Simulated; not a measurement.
## SnO2 (Cassiterite): band gap by G0W0 on HSE06

How far does one-shot GW move the HSE06 gap of SnO2 (Cassiterite)?

Program: an electronic-structure code. Level of theory: HSE06, then G0W0 on it, plane waves, PAW. Results are calculated unless marked as measured.

**The experiments to reproduce.**

- Gap 3.6 eV: experimental gap quoted from earlier work; bulk crystal (quoted in “Study on the Photocatalytic Properties of Flower-Shaped SnO2”, 2022, pmc:9565917).

Report form: the programs' logs are mostly left out.

In doubt: masses and optical values from hybrid runs of this build are listed as unsure (step 3), which bears on the screening that GW takes from such a start.

### Step 1. Set-up

It takes space group P4_2/mnm (No. 136, tetragonal). Conventional cell: a = 4.738 Å, b = 4.738 Å, c = 3.187 Å, α = 90.00°, β = 90.00°, γ = 90.00°. Sn has 6 O at 2.05 to 2.06 Å nearest. Nearest to O lie 3 Sn at 2.05 to 2.06 Å. Farther neighbours and most contacts between anions are not listed.

The cell and positions come from the Crystallography Open Database and are kept as given unless a step says otherwise. The default PAW set here is soft_1. Its files were made with PBE.

### Step 2. HSE06 levels on the mesh and at the corners of the zone

HSE06 mixes in a quarter of exact exchange at short range. Exchange couples all pairs of k points, which makes a full band path dear, so levels are read on the mesh and at chosen points.

This step: DFT, HSE06, plane waves, PAW.

Input file input.yaml:

```yaml
crystal:
  lattice:
    - [4.738, 0.0, 0.0]
    - [0.0, 4.738, 0.0]
    - [0.0, 0.0, 3.1865]
  atoms:
    - { symbol: Sn, position: [0.0, 0.0, 0.0] }
    - { symbol: Sn, position: [0.5, 0.5, 0.5] }
    - { symbol: O, position: [0.3071, 0.3071, 0.0] }
    - { symbol: O, position: [0.1929, 0.8071, 0.5] }
    - { symbol: O, position: [0.6929, 0.6929, 0.0] }
    - { symbol: O, position: [0.8071, 0.1929, 0.5] }
kpoints:
  mp_grid: { grid: [4, 4, 4] }
  band_path:
    path:
      - [0.0, 0.0, 0.0]
      - [0.0, 0.5, 0.0]
      - [0.5, 0.5, 0.0]
      - [0.0, 0.0, 0.5]
      - [0.0, 0.5, 0.5]
      - [0.5, 0.5, 0.5]
    npoints: 1
hamiltonian:
  xc: hse06
  pseudopotentials: { kind: paw, paw: { folder: "./paw" } }
scf:
  occupations: { method: fixed }
  n_extra_bands: 6
output:
  eigenvalues: true
```

Command:

```sh
$ dft run input.yaml --threads 3 --pin off --max-ram 92160MiB --backend cuda --events-out ev --progress --plain --runs-dir out --devices 1 --max-vram 13GiB
```

Elapsed: 35 s, on 1 × NVIDIA H100 80GB HBM3 (shared by 6 runs) with 3 threads of AMD EPYC 7R13 (Zen 3), shared host; peak memory 1.3 GiB.

Numbers from this step:

```
gap                     : 3.040 eV
valence top at          : Γ
conduction bottom at    : Γ
least direct gap        : 3.040 eV
exact-exchange fraction : 0.25
```

The gap is direct, at Γ.

### Step 3. The quasiparticle correction

Now the one-shot GW correction: screening in the RPA, then the self-energy of the levels asked for.

This step: G0W0 on HSE06, plane waves, PAW.

input.yaml, the sections that differ from step 2:

```yaml
kpoints:
  mp_grid: { grid: [4, 4, 6] }
scf:
  occupations: { method: fixed }
gw:
  n_empty_bands: 566
  ecut_chi: 230.0
  qp_bands: [v2, c2]
  qp_kpoints: band_edges
  screening: { model: contour_deformation }
# crystal, hamiltonian: as in step 2
# output: removed
```

Elapsed: 2 min, on 1 × NVIDIA H100 80GB HBM3 (shared by 6 runs) with 3 threads; peak memory 3.1 GiB; 1.9 min of CPU time.

This step gave:

```yaml
bands_summed: 592
rpa_eps_infinity_on_this_mesh_eigenvalues: 3.319, 3.319, 3.624
plane_waves_in_the_screening_matrix: 563
q_points_in_the_mesh: 96
g0w0_gap_on_the_mesh: 3.754 eV
k_of_the_valence_top: 0, 0, 0
k_of_the_conduction_bottom: 0, 0, 0
starting_gap_on_the_mesh: 3.039 eV
z_at_the_valence_top: 0.7891
z_at_the_conduction_bottom: 0.8526
least_direct_g0w0_gap_on_the_computed_points: 3.754 eV
```

The gap on the mesh goes from 3.04 eV to 3.75 eV, a correction of +0.72 eV. Between the two edge states, bare exchange in place of the xc potential would open the gap by 8.80 eV, and correlation takes back 8.09 eV.

Limits: finite bands, cutoff and mesh; no spin-orbit coupling. v1 is the top filled band, c1 the lowest empty one. Levels before and after the correction, in eV, zero at the valence-band top of each column:

|  | conduction bottom | valence top |
| --- | --- | --- |
| HSE06 | 3.04 | 0.00 |
| G0W0 | 3.75 | 0.00 |

|  | level | occupation | energy (eV) |
| --- | --- | --- | --- |
| HSE06 | Γ v2 | 2 | -0.711 |
| HSE06 | Γ v1 | 2 | 0.000 |
| HSE06 | Γ c1 | 0 | 3.039 |
| HSE06 | Γ c2 | 0 | 8.202 |
| G0W0 | Γ v2 | 2 | -0.713 |
| G0W0 | Γ v1 | 2 | 0.000 |
| G0W0 | Γ c1 | 0 | 3.754 |
| G0W0 | Γ c2 | 0 | 9.000 |

The parts of the quasiparticle energy at the two band edges (eV; QP = start + Σx + Σc − Vxc):

| run | edge | start | Σx | Σc | Vxc | Z | QP |
| --- | --- | --- | --- | --- | --- | --- | --- |
| G0W0 | valence top | 8.22 | -27.19 | 4.41 | -22.49 | 0.79 | 7.93 |
| G0W0 | conduction bottom | 11.26 | -13.66 | -3.68 | -17.76 | 0.85 | 11.68 |

For a hybrid start, Vxc holds its share of exact exchange.

### Step 4. What came out

| Property | Result |
| --- | --- |
| HSE06 gap | 3.04 eV, direct |
| G0W0 gap on the mesh | 3.75 eV, from k = Γ to k = Γ |
| GW settings | 4×4×6 mesh, 566 empty bands, screening to 230 eV |
| known limits | not at the basis limit; no spin-orbit coupling |

**Reading.** The correction moves the gap on the mesh from 3.04 eV to 3.75 eV (+0.72 eV): the valence edge shifts by −0.29 eV and the conduction edge by +0.42 eV on the run's own scale. Z is 0.79 and 0.85 at the edges, as usual for well-defined quasiparticles. The GW step took 2 min, about 3.4 times the 35 s of the HSE06 step. Bands and cutoff are finite, so the gap is not at the basis limit. The miss can reach some tenths of an eV and take either sign; the mesh is an error of its own. Against experiment, by G0W0@HSE06: the gap of 3.75 eV lies +0.15 eV from the measured 3.6 eV (kind not stated, quoted 2022). The calculation has static nuclei and no excitons; a measured gap holds zero-point and thermal motion, which mostly lowers it. The many-body steps are scalar-relativistic: spin-orbit coupling is not in them.

[Paths, hosts, dates, memory and timing lines, banners, echoed tables and standing remarks are left out of the program output.]

[Logs are printed without paths, hosts, clocks, repeated set-up lines and the standing remarks that a program may print on its own settings, such as how far it seeks lower states.]

[Runs of the session that timed out or met a known fault of the program may be left out.]

[Cells called generated may have been cut or substituted from an entry of the Crystallography Open Database or the Materials Project.]

[Hosts, paths, dates, database ids (printed as entryN), source tags and the programs' standing remarks are cut or masked in the printed files.]
